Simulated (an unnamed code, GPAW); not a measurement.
# Optical response of a layer of ZnF2 (model structure)

Wanted: the polarisability per area and the absorbance of a ZnF2 (model structure) sheet. The cell was made here by substitution or stacking, whether or not such a phase is known. The cell is first relaxed with the unnamed code.

Main program and level: GPAW 26.7.0; DFT, PBE, plane-wave PAW (GPAW data sets), scalar-relativistic, RPA, optical limit.

## Step 1: The starting structure

The cell holds 3 atoms: 1 Zn and 2 F. Its edges and angles: a = 2.781 Å, b = 2.781 Å, c = 27.809 Å, α = 90.0°, β = 90.0°, γ = 90.0°. All Cl replaced by F in a single layer of ZnCl2. Vacuum lies along c. The height across the vacuum is the one that the program set for its solve, not the one typed.

## Step 2: Relaxation

Spectra hang on bond lengths, so the cell is first brought to its minimum.

This step: DFT, PBE, plane-wave PAW, default files, scalar-relativistic, relaxation (unnamed code).

Contents of input.yaml:

```yaml
crystal:
  lattice:
    - [2.78067485, 0.0, 0.0]
    - [0.0, 2.78067485, 0.0]
    - [0.0, 0.0, 18.6675]
  atoms:
    - { symbol: Zn, position: [0.0, 0.0, 0.5] }
    - { symbol: F, position: [0.5, 0.0, 0.55369536] }
    - { symbol: F, position: [0.0, 0.5, 0.44630464] }
  periodic: [true, true, false]
kpoints:
  mp_grid: { grid: [8, 8, 1] }
scf:
  occupations: { method: fermi_dirac, width: 0.05 }
hamiltonian:
  xc: pbe
output:
  forces: true
  stress: true
relax:
  f_tol: 0.02
  max_steps: 50
  cell: {}
```

Launch:

```sh
$ dft run input.yaml --threads 1 --pin off --max-ram 4096MiB --backend cpu --events-out ev --progress --plain --runs-dir out
```

Numbers of over 12 decimals in the logs are rounded to 6 here.

Log:

```text
Warning: crystal.periodic: the lattice vector that does not repeat stood 0.000° off the slab's normal, 18.668 Å along it as the deck builds it. The run solves the slab on a vector along the normal, 27.809 Å long, with every atom where it was (on the deck's vector they left 16.66 Å outside them, and the widest stretch free of ions among them is 1.00 Å). A fractional position that the run reports is one of the run's ce [...]
crystal.periodic: the lattice vector that does not repeat stood 0.000° off the slab's normal, 18.668 Å along it as the deck builds it. The run solves the slab on a vector along the normal, 27.809 Å long, with every atom where it was (on the deck's vector they left 16.66 Å outside them, and the widest stretch free of ions among them is 1.00 Å). A fractional position that the run reports is one of the run's cell, which [...]
Engine: dft, aarch64-unknown-linux-gnu
Pseudopotentials: kind: paw
Pseudopotential: Zn, paw, valence charge 12, recommended cutoff 420 eV (normal), Zn.paw
Pseudopotential: F, paw, valence charge 7, recommended cutoff 420 eV (normal), F.paw
Functional definition: PBE
  parameter kappa = 0.804
  parameter beta = 0.066725
  exchange = pbe_x(kappa = kappa, mu = beta*pi^2/3)
  correlation = pbe_c(beta = beta)
Crystal: 3 atoms, lattice volume = 215.027 Å³
Basis set: ecut = 420 eV, 4273 PW (Γ), exchange–correlation on 40×40×384 points (8 copies of the dense FFT grid, shifted against one another)
Bands: 17, of which v1, the nominal top of the filled ones, is band 13 counted from 1 (12 counted from 0)
Symmetry: 8 space group operations
Space group: P-4m2 (ITA 115), of the structure as read, at distance tolerance 6.0e-5 Å
k-points: 15 of 64
Non-local potential: Zn, projectors of the file, l = 0: 2, l = 1: 2, l = 2: 3, l = 3: 1
Non-local potential: F, projectors of the file, l = 0: 2, l = 1: 2, l = 2: 1
PAW form: soft (Blöchl's): semilocal exchange-correlation on the pseudo side does not see the compensation charge
PAW one-centre angular grid: Zn, 590 points (default); XC on 64 Gauss nodes
PAW one-centre angular grid: F, 110 points (default); XC on 64 Gauss nodes
Initial density: superposition of atomic densities (neutral atoms: chi_scale 0, normalization atom), corrected by the library's trained network
Initial wavefunctions: pseudopotential atomic-orbital guess
Functional: x = pbe(κ = 0.804, μ = 0.219515), c = pbe(β = 0.066725)
SCF iter   1: F=—  HF=-4934.534027 eV  |F-HF|=—  |Δ(HF+E_count)|=         —  Δρ=1.28e-3  dr2=4.79e-3  ethr=1.77e-3  ⟨swp⟩=9.9  Hψ=1980  notcnv=0
preconditioner: auto → none  [insulator: Δε(μ)=4.426 eV  Ē_g=16.469 eV  σ=0.050 eV  W_gap=1.00  n_scr=16 (ndim 8)  ℏωp=12.9 eV  f_vac=0.831  D(μ)=0.00/eV (n_scr^D=0)  ε∞_Penn≈1.6]
SCF iter   2: F=—  HF=-4934.534828 eV  |F-HF|=—  |Δ(HF+E_count)|=   8.02e-4  Δρ=7.91e-4  dr2=9.67e-4  ethr=1.84e-5  ⟨swp⟩=3.5  Hψ=801  notcnv=0
SCF iter   3: F=—  HF=-4934.535593 eV  |F-HF|=—  |Δ(HF+E_count)|=   7.64e-4  Δρ=3.47e-4  dr2=2.16e-4  ethr=3.72e-6  ⟨swp⟩=2.4  Hψ=507  notcnv=0
SCF iter   4: F=—  HF=-4934.536181 eV  |F-HF|=—  |Δ(HF+E_count)|=   5.89e-4  Δρ=8.90e-5  dr2=1.42e-5  ethr=8.32e-7  ⟨swp⟩=4.0  Hψ=656  notcnv=0
SCF iter   5: F=—  HF=-4934.536080 eV  |F-HF|=—  |Δ(HF+E_count)|=   1.01e-4  Δρ=3.56e-5  dr2=1.56e-6  ethr=5.46e-8  ⟨swp⟩=3.3  Hψ=663  notcnv=0
SCF iter   6: F=-4934.536081 eV  HF=-4934.536081 eV  |F-HF|=7.86e-8  |Δ(HF+E_count)|=   1.14e-6  Δρ=7.46e-6  dr2=6.52e-8  ethr=3.85e-10  ⟨swp⟩=5.3  Hψ=1541  notcnv=0
SCF 1 converged in 6 iterations: F = -4934.536081 eV  dr2 = 6.52e-8
  greatest PAW one-centre occupation: 0.991 electrons in one spin orbital (limit 2), on the Zn atom at site 0 (counted from 0), in its partial waves of l = 2
relax step   1: F+E_penalty+E_count = -4934.53608118 eV  Δ(F+E_penalty+E_count) = +0.000e0 eV  max|allowed force component| = 5.294e0 eV/Å  Δτ_max = 0.0000 Å  P = +27.765 N/m  Ω = 215.027 Å³  fix = [c, alpha, beta]  reactions: c +0.000 N/m  (6 SCF iters, dr2 threshold 1.00e-7 eV, accepted)
Crystal: 3 atoms, lattice volume = 236.500 Å³
Basis set: ecut = 420 eV, 4561 PW (Γ), exchange–correlation on 40×40×384 points (8 copies of the dense FFT grid, shifted against one another)
Initial density: handed on by an earlier stage of this run
Initial wavefunctions: those handed on with the density
iter 1 solved again at ethr=3.21e-4 eV; its pass at ethr=3.10e-3 eV (dr2=8.35e-2 eV) is discarded
SCF iter   1: F=—  HF=-4935.818426 eV  |F-HF|=—  |Δ(HF+E_count)|=         —  Δρ=7.61e-3  dr2=8.23e-2  ethr=3.21e-4  ⟨swp⟩=2.4  Hψ=2034  notcnv=0
preconditioner: auto → none  [insulator: Δε(μ)=4.274 eV  Ē_g=15.552 eV  σ=0.050 eV  W_gap=1.00  n_scr=16 (ndim 8)  ℏωp=12.3 eV  f_vac=0.832  D(μ)=0.00/eV (n_scr^D=0)  ε∞_Penn≈1.6]
SCF iter   2: F=—  HF=-4935.795407 eV  |F-HF|=—  |Δ(HF+E_count)|=   2.30e-2  Δρ=3.11e-3  dr2=1.11e-2  ethr=3.17e-4  ⟨swp⟩=3.3  Hψ=579  notcnv=0
SCF iter   3: F=—  HF=-4935.792599 eV  |F-HF|=—  |Δ(HF+E_count)|=   2.81e-3  Δρ=8.74e-4  dr2=6.77e-4  ethr=4.28e-5  ⟨swp⟩=2.3  Hψ=500  notcnv=0
SCF iter   4: F=—  HF=-4935.793098 eV  |F-HF|=—  |Δ(HF+E_count)|=   4.99e-4  Δρ=3.55e-4  dr2=1.62e-4  ethr=2.60e-6  ⟨swp⟩=3.2  Hψ=563  notcnv=0
SCF iter   5: F=—  HF=-4935.793011 eV  |F-HF|=—  |Δ(HF+E_count)|=   8.72e-5  Δρ=1.07e-4  dr2=1.22e-5  ethr=6.21e-7  ⟨swp⟩=2.1  Hψ=441  notcnv=0
SCF iter   6: F=—  HF=-4935.793021 eV  |F-HF|=—  |Δ(HF+E_count)|=   9.72e-6  Δρ=1.89e-5  dr2=4.95e-7  ethr=4.69e-8  ⟨swp⟩=3.0  Hψ=516  notcnv=0
SCF iter   7: F=-4935.793021 eV  HF=-4935.793021 eV  |F-HF|=2.36e-8  |Δ(HF+E_count)|=   5.72e-7  Δρ=4.81e-6  dr2=2.45e-8  ethr=1.15e-9  ⟨swp⟩=5.9  Hψ=1211  notcnv=0
SCF 2 converged in 7 iterations: F = -4935.793021 eV  dr2 = 2.45e-8
  greatest PAW one-centre occupation: 0.990 electrons in one spin orbital (limit 2), on the Zn atom at site 0 (counted from 0), in its partial waves of l = 2
relax step   2: F+E_penalty+E_count = -4935.79302118 eV  Δ(F+E_penalty+E_count) = -1.257e0 eV  max|allowed force component| = 2.529e0 eV/Å  Δτ_max = 0.0394 Å  P = +13.555 N/m  Ω = 236.500 Å³  energy of the carried Pulay correction = -1.565e-2 eV  fix = [c, alpha, beta]  reactions: c +0.000 N/m  (7 SCF iters, dr2 threshold 3.00e-7 eV, accepted)
Crystal: 3 atoms, lattice volume = 259.000 Å³
Basis set: ecut = 420 eV, 4997 PW (Γ), exchange–correlation on 40×40×384 points (8 copies of the dense FFT grid, shifted against one another)
iter 1 solved again at ethr=2.17e-4 eV; its pass at ethr=3.10e-3 eV (dr2=5.65e-2 eV) is discarded
[...]
relax step   5: F+E_penalty+E_count = -4936.35771716 eV  Δ(F+E_penalty+E_count) = -3.816e-3 eV  max|allowed force component| = 7.450e-2 eV/Å  Δτ_max = 0.0134 Å  P = -0.050 N/m  Ω = 267.868 Å³  energy of the carried Pulay correction = -3.602e-2 eV  fix = [c, alpha, beta]  reactions: c -0.000 N/m  (6 SCF iters, dr2 threshold 3.00e-7 eV, accepted)
relax step   6: F+E_penalty+E_count = -4936.35973607 eV  Δ(F+E_penalty+E_count) = -2.019e-3 eV  max|allowed force component| = 3.432e-3 eV/Å  Δτ_max = 0.0125 Å  P = +0.001 N/m  Ω = 266.301 Å³  energy of the carried Pulay correction = -3.506e-2 eV  fix = [c, alpha, beta]  reactions: c +0.000 N/m  (5 SCF iters, dr2 threshold 3.00e-7 eV, accepted)
relax step   7: F+E_penalty+E_count = -4936.53285574 eV  Δ(F+E_penalty+E_count) = -1.731e-1 eV  max|allowed force component| = 3.650e-2 eV/Å  Δτ_max = 0.0000 Å  P = +3.171 N/m  Ω = 266.301 Å³  fix = [c, alpha, beta]  reactions: c +0.000 N/m  stress off target by 3.17e0 N/m on what of the cell is left free  SCF on the basis re-selected at this cell (its energy is not comparable with the rows above)  (9 SCF iters)
relax step   8: F+E_penalty+E_count = -4936.61233999 eV  Δ(F+E_penalty+E_count) = -7.948e-2 eV  max|allowed force component| = 4.540e-2 eV/Å  Δτ_max = 0.0521 Å  P = +1.653 N/m  Ω = 283.825 Å³  energy of the carried Pulay correction = -1.559e-2 eV  fix = [c, alpha, beta]  reactions: c +0.000 N/m  (6 SCF iters, dr2 threshold 3.00e-7 eV, accepted)
relax step   9: F+E_penalty+E_count = -4936.62563360 eV  Δ(F+E_penalty+E_count) = -1.329e-2 eV  max|allowed force component| = 7.548e-2 eV/Å  Δτ_max = 0.0848 Å  P = -0.431 N/m  Ω = 308.424 Å³  energy of the carried Pulay correction = -5.040e-2 eV  fix = [c, alpha, beta]  reactions: c -0.000 N/m  (7 SCF iters, dr2 threshold 3.00e-7 eV, accepted)
relax step  10: F+E_penalty+E_count = -4936.63044156 eV  Δ(F+E_penalty+E_count) = -4.808e-3 eV  max|allowed force component| = 1.785e-2 eV/Å  Δτ_max = 0.0018 Å  P = +0.001 N/m  Ω = 305.867 Å³  energy of the carried Pulay correction = -4.666e-2 eV  fix = [c, alpha, beta]  reactions: c +0.000 N/m  (5 SCF iters, dr2 threshold 3.00e-7 eV, accepted)
relax step  11: F+E_penalty+E_count = -4936.69647056 eV  Δ(F+E_penalty+E_count) = -6.603e-2 eV  max|allowed force component| = 1.444e-3 eV/Å  Δτ_max = 0.0000 Å  P = +0.762 N/m  Ω = 305.867 Å³  fix = [c, alpha, beta]  reactions: c +0.000 N/m  stress off target by 7.62e-1 N/m on what of the cell is left free  SCF on the basis re-selected at this cell (its energy is not comparable with the rows above)  (8 SCF iters)
relax step  12: F+E_penalty+E_count = -4936.70131270 eV  Δ(F+E_penalty+E_count) = -4.842e-3 eV  max|allowed force component| = 1.335e-4 eV/Å  Δτ_max = 0.0344 Å  P = +0.298 N/m  Ω = 315.085 Å³  energy of the carried Pulay correction = -6.148e-3 eV  fix = [c, alpha, beta]  reactions: c +0.000 N/m  (6 SCF iters, dr2 threshold 3.00e-7 eV, accepted)
relax step  13: F+E_penalty+E_count = -4936.69879183 eV  Δ(F+E_penalty+E_count) = +2.521e-3 eV  max|allowed force component| = 3.595e-3 eV/Å  Δτ_max = 0.0208 Å  P = +0.007 N/m  Ω = 320.705 Å³  energy of the carried Pulay correction = -1.067e-2 eV  fix = [c, alpha, beta]  reactions: c +0.000 N/m  (6 SCF iters, dr2 threshold 1.54e-7 eV, accepted)
relax step  14: F+E_penalty+E_count = -4936.71056985 eV  Δ(F+E_penalty+E_count) = -1.178e-2 eV  max|allowed force component| = 5.559e-4 eV/Å  Δτ_max = 0.0000 Å  P = +0.093 N/m  Ω = 320.705 Å³  fix = [c, alpha, beta]  reactions: c +0.000 N/m  stress off target by 9.28e-2 N/m on what of the cell is left free  SCF on the basis re-selected at this cell (its energy is not comparable with the rows above)  (7 SCF iters)
relax step  15: F+E_penalty+E_count = -4936.70970219 eV  Δ(F+E_penalty+E_count) = +8.677e-4 eV  max|allowed force component| = 8.633e-4 eV/Å  Δτ_max = 0.0071 Å  P = +0.006 N/m  Ω = 322.592 Å³  energy of the carried Pulay correction = -1.086e-3 eV  fix = [c, alpha, beta]  reactions: c +0.000 N/m  (6 SCF iters, dr2 threshold 1.49e-8 eV, accepted)
iter 1 solved again at ethr=3.94e-7 eV; its pass at ethr=3.10e-3 eV (dr2=1.03e-4 eV) is discarded
SCF iter   1: F=—  HF=-4936.709481 eV  |F-HF|=—  |Δ(HF+E_count)|=         —  Δρ=5.77e-5  dr2=5.22e-7  ethr=3.94e-7  ⟨swp⟩=4.3  Hψ=2649  notcnv=0
preconditioner: auto → none  [insulator: Δε(μ)=4.454 eV  Ē_g=14.222 eV  σ=0.050 eV  W_gap=1.00  n_scr=14 (ndim 8)  ℏωp=10.5 eV  f_vac=0.841  D(μ)=0.00/eV (n_scr^D=0)  ε∞_Penn≈1.5]
SCF iter   2: F=—  HF=-4936.710299 eV  |F-HF|=—  |Δ(HF+E_count)|=   8.18e-4  Δρ=2.89e-5  dr2=2.66e-7  ethr=2.01e-9  ⟨swp⟩=3.1  Hψ=598  notcnv=0
SCF iter   3: F=—  HF=-4936.710632 eV  |F-HF|=—  |Δ(HF+E_count)|=   3.33e-4  Δρ=1.39e-5  dr2=5.16e-8  ethr=1.02e-9  ⟨swp⟩=2.0  Hψ=420  notcnv=0
SCF iter   4: F=—  HF=-4936.710806 eV  |F-HF|=—  |Δ(HF+E_count)|=   1.74e-4  Δρ=9.41e-7  dr2=4.99e-10  ethr=1.98e-10  ⟨swp⟩=2.7  Hψ=542  notcnv=0
SCF iter   5: F=—  HF=-4936.710809 eV  |F-HF|=—  |Δ(HF+E_count)|=   2.93e-6  Δρ=4.10e-7  dr2=1.51e-10  ethr=1.92e-12  ⟨swp⟩=3.3  Hψ=579  notcnv=0
SCF iter   6: F=-4936.710810 eV  HF=-4936.710810 eV  |F-HF|=1.35e-7  |Δ(HF+E_count)|=   8.10e-7  Δρ=9.44e-8  dr2=8.88e-12  ethr=1.00e-12  ⟨swp⟩=5.9  Hψ=1624  notcnv=0
SCF 16 converged in 6 iterations: F = -4936.710810 eV  dr2 = 8.88e-12
relax step  16: F+E_penalty+E_count = -4936.71081003 eV  Δ(F+E_penalty+E_count) = -1.108e-3 eV  max|allowed force component| = 6.079e-4 eV/Å  Δτ_max = 0.0000 Å  P = +0.014 N/m  Ω = 322.592 Å³  fix = [c, alpha, beta]  reactions: c +0.000 N/m  stress off target by 1.36e-2 N/m on what of the cell is left free  SCF on the basis re-selected at this cell (its energy is not comparable with the rows above)  (6 SCF iters)
basis re-selected at this cell: Δ(F+E_penalty+E_count) = -1.108e-3 eV, ΔP = +0.008 N/m vs the last step (what re-selecting the basis moved, of the pressure what is left beyond the Pulay correction that the steps carried, after the strain that the cell walked since its last selection, with what the two solves' SCF thresholds leave and, on support functions, any second-order correction that the steps lacked; it is no m [...]
SCF converged after 6 iterations
Free energy (F): -4936.710810 eV
Harris-Foulkes:  -4936.710810 eV  (|F-HF|=1.35e-7)
Internal energy: -4936.710810 eV  (E = F + TS)
E sigma→0 (E₀):  -4936.710810 eV
Fermi energy:    -6.435438 eV
--- Per-component energies (eV) ---
  E_band       = -359.010344
  E_kinetic    = 541.361784
  E_local      = -35102.515253  (includes V_loc(G=0)·N_el)
  E_nonlocal   = 769.928448
  E_hartree    = 17113.385544
  E_xc         = -293.699487
  E_vxc        = -252.500796  (∫ρ·V_xc dr)
  E_paw        = -2236.622457  (= ΣΔE_a)
  E_vpaw       = -542.059389  (= ΣTr[D̂ρ^β])
  E_aug_tail   = 0.003805  (compensation charges beyond the density's cutoff)
  E_ewald      = 14271.446805
  E_smearing   = -0.000000  (= −TS)
  E_closure    = 0.000000  (closes the sum)
  Σ components = -4936.710810   (vs F -4936.710810, Δ=0.00e0)
--- Forces (eV/Å), atoms counted from 1 ---
  atom   1  Zn    -0.00000000     0.00000000    -0.00000000
  atom   2  F     -0.00000000     0.00000000    -0.00060788
  atom   3  F     -0.00000000     0.00000000     0.00060788
  max |Σ_I F_I| component: 1.97e-16 eV/Å
--- 2D stress c σ (N/m, compression-positive) ---
        0.013558       0.000000       0.000000
        0.000000       0.013558       0.000000
        0.000000       0.000000       0.000000
  P = ½ c Tr σ = 0.0136 N/m
--- Relaxed structure (12 steps of the walk, 12 accepted, 4 SCFs on fresh bases) ---
  F+E_penalty+E_count = -4936.71081003 eV   max|allowed force component| = 6.079e-4 eV/Å   (the final SCF, on the basis selected at the relaxed cell)
  cell:  # Å, volume = 322.5915 Å³
    - [3.405888, 0, 0]
    - [0, 3.405888, 0.0]
    - [0, 0.0, 27.809433]
  atoms:
    - { symbol: Zn, position: [0, 0, 0.335633] }
    - { symbol: F, position: [0.500000, 0, 0.368630] }
    - { symbol: F, position: [0, 0.500000, 0.302635] }
```

Run time: 83 s. Hardware: 1 thread of Arm Neoverse V1, shared host; peak memory 0.43 GiB.

With the open boundary the program solves in a cell lengthened to 27.8 Å along the normal; volumes below are of that cell.

Step by step:

```tsv
step	energy less that of the first step (eV)	largest force component (eV/Å)	volume (Å³)
1	0.0000	5.2939	215.03
2	-1.2569	2.5286	236.50
3	-1.7670	0.7668	259.00
4	-1.8178	0.2054	268.08
5	-1.8216	0.0745	267.87
6	-1.8237	0.0034	266.30
7*	-1.9968	0.0365	266.30
8	-2.0763	0.0454	283.82
9	-2.0896	0.0755	308.42
10	-2.0944	0.0178	305.87
11*	-2.1604	0.0014	305.87
12	-2.1652	0.0001	315.08
13	-2.1627	0.0036	320.70
14*	-2.1745	0.0006	320.70
15	-2.1736	0.0009	322.59
16*	-2.1747	0.0006	322.59
```

Relaxation steps marked * repeat the geometry before them on a plane-wave basis chosen anew for their cell, so energy and pressure can jump there.

Forces are held to the 8 operations that the run works with; a distortion that breaks them can't arise in this run.

```tsv
cell as run	before	after	change
a (Å)	2.781	3.406	+22.5 %
b (Å)	2.781	3.406	+22.5 %
```

The atoms that moved most (Å, along periodic axes as changes of fractional coordinates times the final cell, across vacuum about the mean position):

```tsv
atom	dx	dy	dz	length
F3	0.000	0.000	0.085	0.085
F2	0.000	0.000	-0.085	0.085
```

The relaxed structure:

```xyz
3
Lattice="3.4059 0.0000 0.0000 0.0000 3.4059 0.0000 0.0000 0.0000 27.8094" Properties=species:S:1:pos:R:3
Zn    0.0000    0.0000    9.3337
F     1.7029    0.0000   10.2514
F     0.0000    1.7029    8.4161
```

The relaxation ends with a largest force component of 6.1e-4 eV/Å.

(Part 1 of 2 ends here.)

[Machine, clock and banner lines and Python warnings are left out of the logs.]

[Logs are printed without paths, hosts, clocks, repeated set-up lines and the standing remarks that a program may print on its own settings, such as how far it seeks lower states.]

[Hosts, paths, dates, database ids (printed as entryN), source tags and the programs' standing remarks are cut or masked in the printed files.]
